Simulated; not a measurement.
# ZrO2 (Pca2_1): Te_O, q = −1, part 3 of 3

Aim: the structure, spin and electronic states of Te_O in ZrO2 (Pca2_1) with charge −1. The model is a cell of 96 host atoms with 1 O taken out and 1 Te put in.

Plane-wave PAW DFT, PBEsol and r2SCAN; relaxation and single points of a defect supercell at fixed charge in a uniform background.

So far. Step 3 (Single point on the relaxed structure): Under PBEsol at the first k-point of a 2×2×2 shifted mesh, the highest filled state is spin up, spread over 13 of 96 atoms, and the lowest empty one, 0.34 eV above it, is spin down, spread over 31 of 96 atoms.

## 3. Single point on the relaxed structure (continued)

Level of this step: plane-wave PAW DFT, PBEsol; single point of a charged defect supercell on the structure relaxed with PBEsol; PAW set soft_1.

Valence density in the ac plane at fractional y = 0.731, through the centre, with atoms of O and Te within 0.45 Å of it. It is the smooth field of the valence electrons, not physical close to the nuclei.

Ten steps, logarithmic in the rise over the least value, from '_' (0.08 × 1e0 e/Å³) to '@' (9.98 × 1e0 e/Å³), each cell a mean:
```
****==::..::++####**==::::==**##**==::..::++%%%%##==::::--++
----::____..::--==--::::----==++==--..__..--++++==--::::::--
....______..::::::::--====--::::::..______..::::::..::::::::
--::..__..--++++==----====--::::..______..::----::..::::--==
**==::..::++##%%##==::::----==++==::....--**##**==::..--++##
##++--..--**%%%%##==::..::==**##**--..::++%%@@%%++::..==**%%
**==::..::==****++--..__::==**##**--::::==##%%##++::..--++**
--::::::..::::--::::......::======::::::--==++==--..__..::--
..::::::....::::--==----::........::----::::::....________..
------::..::--==**####++--..____..::----::::::----::..__..::
****==::..::--++%%@@@@**--....--====--::::--**##**==::..::==
%%##++--..::--++##@@%%**--::--**####++::::==##@@%%**--..--**
****==::....::--++**++==::::==##@@%%**--::==##%%##++--::--++
----::..____..::::----::..::==**%%##++::..::==++==--::::::--
....________................::--====--..____..::::::------::
--::..____..::----::....::::::::::..____..::::::::::--------
**++--....--++####++--..::----==--::__..::++****==::::::==++
##**==....==##@@@@**--..::==++**++--....==##@@%%**--..::==##
**++--::::--**%%%%++--....==**##**==::::==**%%%%**--....--++
----::::::::--====--..__..::==++==--::::--==++++--..____..--
..::::----::::::::..______..::::::--====--::::::..________..
--------::::::--==--..______..::::--====--::----::..____..::
##**==::..::++####**--..__::--====--------==****++--....--++
%%##++::..--**%%@@##==::..--**##**==::::--**%%@@##==::::==##
```
Columns run along a (10.5 Å), rows up along c (10.1 Å). Atoms in or near the plane, at fractional coordinates: O at (0.25, 0.25), O at (0.00, 0.01), O at (0.27, 0.01), O at (0.23, 0.77), O at (0.48, 0.74), O at (0.00, 0.51), Te at (0.33, 0.54), O at (0.75, 0.25), O at (0.98, 0.26), O at (0.49, 0.99), O at (0.76, 0.00), O at (0.75, 0.75), O at (0.97, 0.76), O at (0.55, 0.47) and more.

## 4. Single point, r2SCAN

r2SCAN on the same structure is run to see how far the result rests on the functional, though not on the errors that semilocal functionals share; the sampling changes too, to one point at (¼, ¼, ¼), so differences hold both changes.

The sampling is now one point at (¼, ¼, ¼).

qm1_M1.r2scan/input.yaml

```yaml
crystal:
  checkpoint: "../qm1_M1.relax.run"
  host: checkpoint
total_charge: -1
basis:
  ecutwfc: 500
  xc_grid: 2
hamiltonian:
  xc: r2scan
  pseudopotentials: { kind: paw, paw: { folder: soft_1 } }
kpoints:
  mp_grid: { grid: [1, 1, 1], shift: [0.25, 0.25, 0.25] }
magnetization:
  spin_polarized: true
  initial_magnetization: 1
  spin_locking: { lock_magnetization: hard }
scf:
  occupations: { method: fermi_dirac, width: 0.01 }
  max_iter: 100
output:
  forces: true
  eigenvalues: true
  charged_corrections:
    epsilon: [5.41, 5.73, 5.43]
    static_epsilon: [22.67, 29.02, 27.41]
    defect_position: [0.268601, 0.730942, 0.500039]
checkpoint:
  write: "../qm1_M1.r2scan.run"
  compress: false
  write_wavefunctions: false
  write_every: 100000
```

Command:

```bash
$ dft run input.yaml --threads 8 --pin off --max-ram 22609MiB --backend cpu --events-out ev --progress --plain --runs-dir out
```

Numbers of over 12 decimals in the logs are rounded to 6 here.

The log of the run:

```text
[...]
Warning: This run holds its total moment fixed (magnetization.spin_locking.lock_magnetization: hard) and mixes its density by anderson or broyden (scf.mixing.algorithm, typed or taken by auto). [...]
[...]
Crystal: 96 atoms, lattice volume = 1076.888 Å³
Basis set: ecut = 500 eV, 27347 PW (Γ), exchange–correlation on 160×180×150 points (8 copies of the dense FFT grid, shifted against one another)
Bands: 486, of which v1, the nominal top of the filled ones, is band 390 counted from 1 (389 counted from 0)
Symmetry: 1 space group operations
[...]
k-points: 1
[...]
Starting moments: Σ|m| = 1 μB on 96 of 96 sites
[...]
Fermi energy:    15.159217 (↑ 15.211297, ↓ 14.142445) eV
[...]
--- Forces (eV/Å), atoms counted from 1 ---
  atom   1  Zr    -0.01827330     0.03997563     0.04908091
  atom   2  Zr    -0.05292128     0.05531854     0.03505648
  [... 1 atom left out ...]
  atom   4  Zr    -0.11921184     0.00939436     0.13629690
  [... 4 atoms left out ...]
  atom   9  O     -0.00192109    -0.00538657    -0.08782555
  [... 19 atoms left out ...]
  atom  29  Zr     0.14835865     0.02897859    -0.01438981
  [... 2 atoms left out ...]
  atom  32  Zr    -0.03071205     0.17701569     0.09872145
  atom  33  O     -0.05685186    -0.00397911     0.06456316
  [... 7 atoms left out ...]
  atom  41  O     -0.09785551     0.11023255    -0.00713106
  [... 1 atom left out ...]
  atom  43  O     -0.02284277     0.02618390    -0.03856150
  [... 4 atoms left out ...]
  atom  48  Te    -0.06122003    -0.03865733    -0.12672502
  [... 42 atoms left out ...]
  atom  91  O      0.09068613     0.05886887    -0.01745076
  [... 5 atoms left out ...]
  max |Σ_I F_I| component: 1.82e-3 eV/Å
[...]
--- Band table (eV) ---
[...]
[key lines of the parts left out:]
SCF converged after 15 iterations
Magnetization: 1.0000 μB (390.0000 up, 389.0000 down)
Free energy (F): -177224.651566 eV
```

Elapsed: 2 min, on 8 threads of Arm Neoverse V2, shared host; peak memory 6.4 GiB; 16 min of CPU time.

Under r2SCAN at one point at (¼, ¼, ¼) the largest force component on this structure is 0.21 eV/Å, so it isn't at rest in these settings. Filled and empty levels lie 0.62 eV apart, against 0.34 eV under PBEsol at the same k-points.

The largest moments in the atoms' spheres: Zr27 0.12, Zr32 0.09, O46 0.02, O82 0.02, O39 0.01, Zr73 0.01 μB.

From the caveats of place-levels on the PBEsol run of this state at a 2×2×2 shifted mesh, each cut to its opening words:

- charge −1 (1 μB): it parts from the run at its places by a charge that spreads by about 2 Å along one vector (1.7 Å or more is wide), by its potential at epsilon [5.41, 5.73, [...]
- charge −1 (1 μB): its displacements don't fall off away from the defect: farther atoms stand 0.091 Å off the host's places

## 5. What came out

```yaml
charge: −1
total_moment: 1.00 μB, locked in the input
energy_gained_in_the_first_finished_relaxation_of_this_state_as_set_up: 13.15 eV, from the randomly displaced start
largest_displacement_from_the_ideal_sites_pbesol: 0.80 Å
neighbours_of_te48_pbesol: O 2.54, Zr 2.59, Zr 2.63, O 2.64, Zr 2.73, O 2.83, O 2.84 Å
move_of_te48_off_its_site: 0.68 Å
highest_filled_state_at_the_first_k_point: spin up, spread over 13 of 96 atoms
lowest_empty_state_at_the_first_k_point: 0.34 eV above it, spin down, spread over 31 of 96 atoms
```

What this shows: At charge −1 the cell relaxes by 13.15 eV from its start (a figure that depends in part on that start) in its first finished relaxation; after the last one (PBEsol) atoms stand up to 0.80 Å from the ideal sites; at the first k-point the highest filled state is spread over 13 of 96 atoms and the lowest empty one lies 0.34 eV above it. place-levels (PBEsol) holds charge −1 at 1 μB, and puts (0/−1) at 3.57 eV above the valence top, with a gap of 3.86 eV. The energy fell by 13.145 eV from the randomly displaced start; against the sites as typed, O93 ends farthest off, by 0.80 Å, once the mean shift is taken out. Te48 ends 0.69 Å from where it was put, so the defect's name tells the start alone. Against a neutral run at the same places, place-levels reads the difference in charge as wide (1.99 Å where it is widest against the cell, wide from 1.75 Å); the carrier so read can be that of either run. What this leaves open: PBEsol makes the gap too small and tends to spread out bound carriers; spin–orbit coupling, which can matter with heavy atoms, is left out.

[Logs are printed without paths, hosts, clocks, repeated set-up lines and the standing remarks that a program may print on its own settings, such as how far it seeks lower states.]

[Hosts, paths, dates, database ids (printed as entryN), source tags and the programs' standing remarks are cut or masked in the printed files.]

[A defect's name tells the site on which it was built; relaxed atoms can leave that site.]

[For some hosts the program warned that the k-mesh of the response run may be too coarse for force constants and the static dielectric constant; such warnings are not shown here.]
